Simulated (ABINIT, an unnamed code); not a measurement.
# Ba2H6Ru (Fm-3m): Bethe-Salpeter spectra with ABINIT, part 2 of 3

Aim: the absorption spectrum of Ba2H6Ru (Fm-3m) with electron-hole interaction, and what each part of the kernel does.

ABINIT 10.8.3 and the unnamed code; LDA and many-body steps on it, plane waves. Known limits of the many-body steps: not at the basis limit; no spin polarisation; d states lean on the start; no spin-orbit coupling; coarse k mesh; bindings not settled in the k mesh.

So far. Step 4 (Self-energy, 2×2×2 mesh, 85 bands, screening to 98 eV): The gap on the mesh goes from 1.68 eV to 2.52 eV, a correction of +0.84 eV. Step 5 (Excitons): The lowest state lies at 1.741 eV, 1.009 eV under the direct gap.

## Step 6: Triplet (no exchange term)

Level of this step: Bethe-Salpeter equation on LDA with a scissors shift, plane waves, norm-conserving pseudopotentials (ABINIT).

run.abi

```
acell 3*1.0 Angstrom
rprim 
  -0.000000000000 4.033653720000 4.033653720000
  4.033653720000 -0.000000000000 4.033653720000
  4.033653720000 4.033653720000 -0.000000000000
ntypat 3
znucl 56 1 44
natom 9
typat 1 1 2 2 2 2 2 2 3
xred 
  0.750000000000 0.750000000000 0.750000000000
  0.250000000000 0.250000000000 0.250000000000
  0.785767060000 0.785767060000 0.214232940000
  0.214232940000 0.785767060000 0.214232940000
  0.785767060000 0.214232940000 0.214232940000
  0.214232940000 0.214232940000 0.785767060000
  0.785767060000 0.214232940000 0.785767060000
  0.214232940000 0.785767060000 0.785767060000
  0.000000000000 0.000000000000 0.000000000000
pp_dirpath "pseudos"
pseudos "Ba.upf, H.upf, Ru.upf"
ecut 40
ngkpt 2 2 2
nshiftk 1
shiftk 0 0 0
kptopt 1
chksymbreak 0
istwfk *1
occopt 1
irdwfk 1
optdriver 99
bs_calctype 1
mbpt_sciss 0.842 eV
bs_loband 16
nband 27
bs_exchange_term 0
bs_coulomb_term 11
bs_coupling 0
bs_algorithm 1
bs_freq_mesh 0 7 0.05 eV
zcut 0.15 eV
ecuteps 3.6
ecutwfn 20
inclvkb 2
irdscr 1
indata_prefix "in"
outdata_prefix "out"
tmpdata_prefix "tmp"
```

Started as:

```
$ OMP_NUM_THREADS=1 mpirun -n 4 abinit run.abi > log
```

Numbers of over 12 decimals in the logs are rounded to 6 here.

The log of the run:

```text
.Version 10.8.3 of ABINIT. v10.8.2 released Aug 2026.

 Symmetries : space group Fm -3 m (#225); Bravais cF (face-center cubic)
[... echo of the input left out ...]
== DATASET  1 ==================================================================
-   mpi_nproc: 4, omp_nthreads: 1 (-1 if OMP is not activated)

--- !DatasetInfo
iteration_state: {dtset: 1, }
dimensions: {natom: 9, nkpt: 3, mband: 27, nsppol: 1, nspinor: 1, nspden: 1, mpw: 3812, }
cutoff_energies: {ecut:  20.0, pawecutdg:  -1.0, }
electrons: {nelect:   4.20000000E+01, charge:   0.00000000E+00, occopt:   1.00000000E+00, tsmear:   1.00000000E-02, }

 Exciton: Calculation of dielectric properties by solving the Bethe-Salpeter equation
 in frequency domain and reciprocal space on a transitions basis set.
 Based on a program developed by L. Reining, V. Olevano, F. Sottile,
 S. Albrecht, and G. Onida. Incorporated in ABINIT by M. Giantomassi.

.Using double precision arithmetic ; gwpc =  8

[... cell and pseudopotentials left out ...]
--------------------------------------------------------------------------------

 ==== K-mesh for the wavefunctions ====
 Number of points in the irreducible wedge :     3
[... list of points left out ...]
 Together with 48 symmetry operations and time-reversal symmetry
 yields     8 points in the full Brillouin Zone.

 ==== Q-mesh for the screening function ====
 Number of points in the irreducible wedge :     3
[... list of points left out ...]
 Together with 48 symmetry operations and time-reversal symmetry
 yields     8 points in the full Brillouin Zone.

 vcoul_init : cutoff-mode = AUXILIARY_FUNCTION
 q-points for optical limit:   1
     1)      0.000010    0.000020    0.000030
 setmesh: FFT mesh size selected  =    32x   32x   32
[...]
average of density, n =  0.047407
 r_s =    1.7140
 omega_plasma =   21.0028 [eV]

. Writing resonant excitonic Hamiltonian on file out_BSR; file size=   0.00 [Gb].
 Direct diagonalization of the resonant excitonic Hamiltonian, Matrix size= 288
. Using LAPACK sequential version.
 Excitonic eigenvalues in eV up to n=   32
   1.71638   1.79644   1.79645   1.97975   1.97985   2.00189   2.28455   2.28493
   2.35250   2.61688   2.61698   2.62553   2.63827   2.63838   2.64340   2.65017
   2.65765   2.65779   2.66533   2.70820   2.70834   3.00751   3.01050   3.01758
   3.01795   3.02868   3.04792   3.08386   3.09251   3.09278   3.25213   3.25240

 First excitonic eigenvalue=    1.72 [eV]
 Last  excitonic eigenvalue=    9.42 [eV]

 GW  direct gap       2.75  0.00 [eV]
 EXC direct gap       1.72  0.00 [eV]
 EXC binding energy   1.03  0.00 [eV]

 Excitonic eigenvalues up to the GW energy gap [eV]
  1 (  1.72  0.00)
  2 (  1.80  0.00)
  3 (  1.80  0.00)
[...]
20 (  2.71  0.00)
 21 (  2.71  0.00)

 Macroscopic dielectric function:
 omega [eV] <KS_RPA_nlf>  <GW_RPA_nlf>  <BSE>
   0.0000   3.4950   0.0000   3.0836   0.0000   3.7334   0.0000
   0.0500   3.4954   0.0023   3.0838   0.0012   3.7339   0.0029
   0.1000   3.4965   0.0046   3.0844   0.0025   3.7354   0.0059
[...]
0.4000   3.5198   0.0190   3.0969   0.0101   3.7650   0.0242
   0.4500   3.5265   0.0215   3.1004   0.0114   3.7735   0.0275

 Writing KS-RPA macroscopic dielectric function without local fields to file: out_RPA_NLF_MDF
 Writing GW-RPA macroscopic dielectric function without local fields to file: out_GW_NLF_MDF
 Writing EXC Macroscopic dielectric function to file: out_EXC_MDF

== END DATASET(S) ==============================================================
================================================================================

 -outvars: echo values of variables after computation  --------
           etotal      0.0000000000E+00
            nband          27
             nkpt           3
          spgroup         225
 [... the other variables as echoed above ...]

 Calculation completed.
```

The lowest triplet lies at 1.716 eV; without spin-orbit coupling triplets are dark, so no spectrum is read.

## Step 7: Beyond Tamm-Dancoff

run.abi: that of step 6 with these lines changed.

```diff
@@ -35,5 +35,5 @@
 nband 27
-bs_exchange_term 0
+bs_exchange_term 1
 bs_coulomb_term 11
-bs_coupling 0
+bs_coupling 1
 bs_algorithm 1
```

The log of the run:

```text
.Version 10.8.3 of ABINIT. v10.8.2 released Aug 2026.

 Symmetries : space group Fm -3 m (#225); Bravais cF (face-center cubic)
[... echo of the input left out ...]
== DATASET  1 ==================================================================
-   mpi_nproc: 4, omp_nthreads: 1 (-1 if OMP is not activated)

--- !DatasetInfo
iteration_state: {dtset: 1, }
dimensions: {natom: 9, nkpt: 3, mband: 27, nsppol: 1, nspinor: 1, nspden: 1, mpw: 3812, }
cutoff_energies: {ecut:  20.0, pawecutdg:  -1.0, }
electrons: {nelect:   4.20000000E+01, charge:   0.00000000E+00, occopt:   1.00000000E+00, tsmear:   1.00000000E-02, }

 Exciton: Calculation of dielectric properties by solving the Bethe-Salpeter equation
 in frequency domain and reciprocal space on a transitions basis set.
 Based on a program developed by L. Reining, V. Olevano, F. Sottile,
 S. Albrecht, and G. Onida. Incorporated in ABINIT by M. Giantomassi.

.Using double precision arithmetic ; gwpc =  8

[... cell and pseudopotentials left out ...]
--------------------------------------------------------------------------------

 ==== K-mesh for the wavefunctions ====
 Number of points in the irreducible wedge :     3
[... list of points left out ...]
 Together with 48 symmetry operations and time-reversal symmetry
 yields     8 points in the full Brillouin Zone.

 ==== Q-mesh for the screening function ====
 Number of points in the irreducible wedge :     3
[... list of points left out ...]
 Together with 48 symmetry operations and time-reversal symmetry
 yields     8 points in the full Brillouin Zone.

 vcoul_init : cutoff-mode = AUXILIARY_FUNCTION
 q-points for optical limit:   1
     1)      0.000010    0.000020    0.000030
 setmesh: FFT mesh size selected  =    32x   32x   32
[...]
q = (  0.000000  0.000000  1.400835) [r.l.u.]
 q = (  0.000000  1.213159  1.213159) [r.l.u.]
 q = (  1.213159  0.000000  1.213159) [r.l.u.]
 q = (  1.213159  1.213159  0.000000) [r.l.u.]
 Number of electrons calculated from density =   41.9919; Expected =   42.0000
 average of density, n =  0.047407
 r_s =    1.7140
 omega_plasma =   21.0028 [eV]

. Writing resonant excitonic Hamiltonian on file out_BSR; file size=   0.00 [Gb].
. Writing coupling excitonic Hamiltonian on file out_BSC; file size=   0.00 [Gb].
. Direct diagonalization of the full excitonic Hamiltonian, Matrix size= 576
. Using LAPACK sequential version to solve FHv = ev with H positive definite.
 First excitonic eigenvalue:    1.74 [eV].
 Last  excitonic eigenvalue:    9.60 [eV].

 GW  direct gap       2.75  0.00 [eV]
 EXC direct gap       1.74  0.00 [eV]
 EXC binding energy   1.01  0.00 [eV]

 Excitonic eigenvalues up to the GW energy gap [eV]
289 (  1.74  0.00)
290 (  1.82  0.00)
291 (  1.82  0.00)
[...]
308 (  2.74  0.00)
309 (  2.74  0.00)

 Macroscopic dielectric function:
 omega [eV] <KS_RPA_nlf>  <GW_RPA_nlf>  <BSE>
   0.0000   3.4950   0.0000   3.0836   0.0000   3.1399  -0.0000
   0.0500   3.4954   0.0023   3.0838   0.0012   3.1402   0.0017
   0.1000   3.4965   0.0046   3.0844   0.0025   3.1410   0.0035
[...]
0.4000   3.5198   0.0190   3.0969   0.0101   3.1586   0.0143
   0.4500   3.5265   0.0215   3.1004   0.0114   3.1636   0.0162

 Writing KS-RPA macroscopic dielectric function without local fields to file: out_RPA_NLF_MDF
 Writing GW-RPA macroscopic dielectric function without local fields to file: out_GW_NLF_MDF
 Writing EXC Macroscopic dielectric function to file: out_EXC_MDF

== END DATASET(S) ==============================================================
================================================================================

 -outvars: echo values of variables after computation  --------
           etotal      0.0000000000E+00
            nband          27
             nkpt           3
          spgroup         225
 [... the other variables as echoed above ...]

 Calculation completed.
```

Numbers from this step:

| Item | Value |
| --- | --- |
| direct gap of the transition levels | 2.750 eV |
| transitions in the window | 288 |
| lowest state | 1.74 eV |
| binding of the lowest state below the direct gap | 1.010 eV |
| Coulomb term of one mesh cell | 0.8645 eV |

The binding is 1.2 times the screened Coulomb term of one mesh cell (0.86 eV), so it is not shown settled.

The lowest state lies at 1.740 eV, 1.010 eV under the direct gap.

## Step 8: Dielectric constant by perturbation theory

This step: unnamed code; DFT, LDA, linear response to an electric field, plane waves, PAW.

The response to a uniform field gives ε∞, a yardstick for the screening that GW builds on its mesh.

input.yaml

```yaml
crystal:
  lattice:
    - [0.0, 4.03365372, 4.03365372]
    - [4.03365372, 0.0, 4.03365372]
    - [4.03365372, 4.03365372, 0.0]
  atoms:
    - { symbol: Ba, position: [0.75, 0.75, 0.75] }
    - { symbol: Ba, position: [0.25, 0.25, 0.25] }
    - { symbol: H, position: [0.78576706, 0.78576706, 0.21423294] }
    - { symbol: H, position: [0.21423294, 0.78576706, 0.21423294] }
    - { symbol: H, position: [0.78576706, 0.21423294, 0.21423294] }
    - { symbol: H, position: [0.21423294, 0.21423294, 0.78576706] }
    - { symbol: H, position: [0.78576706, 0.21423294, 0.78576706] }
    - { symbol: H, position: [0.21423294, 0.78576706, 0.78576706] }
    - { symbol: Ru, position: [0.0, 0.0, 0.0] }
kpoints:
  mp_grid: { grid: [6, 6, 6] }
hamiltonian:
  xc: lda
scf:
  occupations: { method: fixed }
dielectric: {}
```

Started as:

```
$ dft run input.yaml --threads 4 --pin off --max-ram 5529MiB --backend cpu --events-out ev --progress --plain --runs-dir out
```

The log of the run:

```text
Engine: dft, aarch64-unknown-linux-gnu
Pseudopotentials: kind: paw
Pseudopotential: Ba, paw, valence charge 10, recommended cutoff 420 eV (normal), Ba.paw
Pseudopotential: H, paw, valence charge 1, recommended cutoff 420 eV (normal), H.paw
Pseudopotential: Ru, paw, valence charge 16, recommended cutoff 420 eV (normal), Ru.paw
Functional definition: SPW92
  exchange = slater_x
  correlation = pw_c
[...]
site 5:
[...]
site 6:
[...]
site 7:
[...]
-0.00000    0.00000   -0.10082
    site 8:
        -2.54727   -0.00000   -0.00000
         0.00000   -2.54727   -0.00000
         0.00000   -0.00000   -2.54727
  Z* charge neutrality: 3.790e-4 e pre-enforcement
  solved inside a basis spanned on kpoints, on 6×6×6 k-points, its susceptibility summed on 10×10×10: ε∞ is read to err by 1.3e-2, Z* by 1.8e-2 e (field_mesh: kpoints solves on kpoints); Z* is corrected for what the basis lacks
[key lines of the parts left out:]
SCF converged after 10 iterations
Free energy (F): -17416.506745 eV
Fermi energy:    6.665293 eV
```

Run time: 55 s. Hardware: 4 threads; peak memory 0.83 GiB; 3.4 min of CPU time.

The field response gives a mean ε∞ of 4.60, which the model screening below takes as its input.

## Step 9: Model screening

This step: ABINIT 10.8.3; Bethe-Salpeter equation on LDA with a scissors shift, plane waves, norm-conserving pseudopotentials.

run.abi: that of step 7 with these lines changed.

```diff
@@ -33,9 +33,9 @@
 mbpt_sciss 0.842 eV
-bs_loband 16
-nband 27
+bs_loband 13
+nband 30
 bs_exchange_term 1
-bs_coulomb_term 11
-bs_coupling 1
-bs_algorithm 1
-bs_freq_mesh 0 7 0.05 eV
+bs_coulomb_term 21
+bs_coupling 0
+bs_algorithm 2
+bs_freq_mesh 0 9 0.05 eV
 zcut 0.15 eV
@@ -44,3 +44,6 @@
 inclvkb 2
-irdscr 1
+mdf_epsinf 4.6
+irdden 1
+bs_haydock_niter 300
+bs_haydock_tol -0.02 0
 indata_prefix "in"
```

Started as:

```
$ OMP_NUM_THREADS=1 mpirun -n 4 abinit run.abi > log
```

The log of the run:

```text
.Version 10.8.3 of ABINIT. v10.8.2 released Aug 2026.

 Symmetries : space group Fm -3 m (#225); Bravais cF (face-center cubic)
[... echo of the input left out ...]
== DATASET  1 ==================================================================
-   mpi_nproc: 4, omp_nthreads: 1 (-1 if OMP is not activated)

--- !DatasetInfo
iteration_state: {dtset: 1, }
dimensions: {natom: 9, nkpt: 3, mband: 30, nsppol: 1, nspinor: 1, nspden: 1, mpw: 3812, }
cutoff_energies: {ecut:  20.0, pawecutdg:  -1.0, }
[...]
0.0500   4.4375   0.0026   3.9244   0.0015   4.2891   0.0022
   0.1000   4.4388   0.0052   3.9251   0.0029   4.2902   0.0044
[...]
0.4000   4.4650   0.0214   3.9397   0.0118   4.3120   0.0178
   0.4500   4.4725   0.0242   3.9439   0.0133   4.3183   0.0201

== END DATASET(S) ==============================================================
================================================================================

 -outvars: echo values of variables after computation  --------
           etotal      0.0000000000E+00
            nband          30
             nkpt           3
          spgroup         225
 [... the other variables as echoed above ...]

 Calculation completed.
```

Numbers from this step:

```
direct gap of the transition levels : 2.750 eV
transitions in the window           : 648
Coulomb term of one mesh cell       : 0.8746 eV
```

The ε₂ has structure finer than the step of the table below, so its rows give means over 0.25 eV, whole bins alone (the curve runs from 0 to 9 eV). Peaks (eV: height): BSE 3.100: 3.87, 4.650: 10.7, 4.950: 10.4, 6.450: 10.3; no electron-hole interaction 3.800: 4.07, 5.300: 10.9, 7.250: 11.6; Kohn-Sham, no shift 2.950: 4.02, 4.450: 10.9, 6.400: 11.6.

Mean over the three Cartesian directions of q; broadening 0.15 eV; transition window only. Limits: finite bands, cutoff and mesh; no spin polarisation; d states lean on the start; no spin-orbit coupling; coarse k mesh; exciton not shown settled in the k mesh. ε₂ against photon energy; means over each step:

```csv
photon energy (eV),BSE,no electron-hole interaction,"Kohn-Sham, no shift"
0.25,0.0110,0.00732,0.0132
0.50,0.0225,0.0149,0.0272
0.75,0.0353,0.0229,0.0429
1.00,0.0502,0.0319,0.0619
1.25,0.0686,0.0422,0.0864
1.50,0.0932,0.0545,0.121
1.75,0.129,0.0699,0.177
2.00,0.190,0.0901,0.288
2.25,0.325,0.119,0.619
2.50,0.810,0.164,1.75
2.75,1.57,0.246,2.21
3.00,2.70,0.452,3.38
3.25,2.51,1.28,1.49
3.50,1.06,2.04,1.49
3.75,1.34,3.29,2.56
4.00,1.87,2.10,2.63
4.25,2.79,1.26,5.53
4.50,7.62,2.33,9.96
4.75,9.61,2.42,8.06
5.00,8.82,3.94,4.94
5.25,3.53,9.24,2.39
5.50,1.93,8.50,1.82
5.75,2.43,6.65,2.89
6.00,5.46,3.00,4.60
6.25,9.04,1.80,8.26
6.50,9.62,2.43,10.8
6.75,7.98,3.82,8.48
7.00,6.82,6.49,4.40
7.25,4.29,10.7,4.73
7.50,3.71,10.0,4.39
7.75,3.65,5.08,4.42
8.00,3.11,4.69,2.15
8.25,1.54,4.46,1.15
8.50,1.44,4.46,1.15
8.75,1.01,3.17,0.514
```

(Continued in part 3 of 3.)

[Paths, hosts, dates, memory and timing lines, banners, echoed tables and standing remarks are left out of the program output.]

[Logs are printed without paths, hosts, clocks, repeated set-up lines and the standing remarks that a program may print on its own settings, such as how far it seeks lower states.]

[Runs of the session that timed out or met a known fault of the program may be left out.]

[Hosts, paths, dates, database ids (printed as entryN), source tags and the programs' standing remarks are cut or masked in the printed files.]

[G0W0 gaps are taken among the corrected bands and points alone; a level outside them can change the order at an edge.]

[Where the unnamed code stands beside ABINIT at settings called matched, ABINIT's density can come from a denser mesh and the files from another edition; pairs whose starting gaps differed by over 0.03 eV were left out, so agreement reads better than it is.]
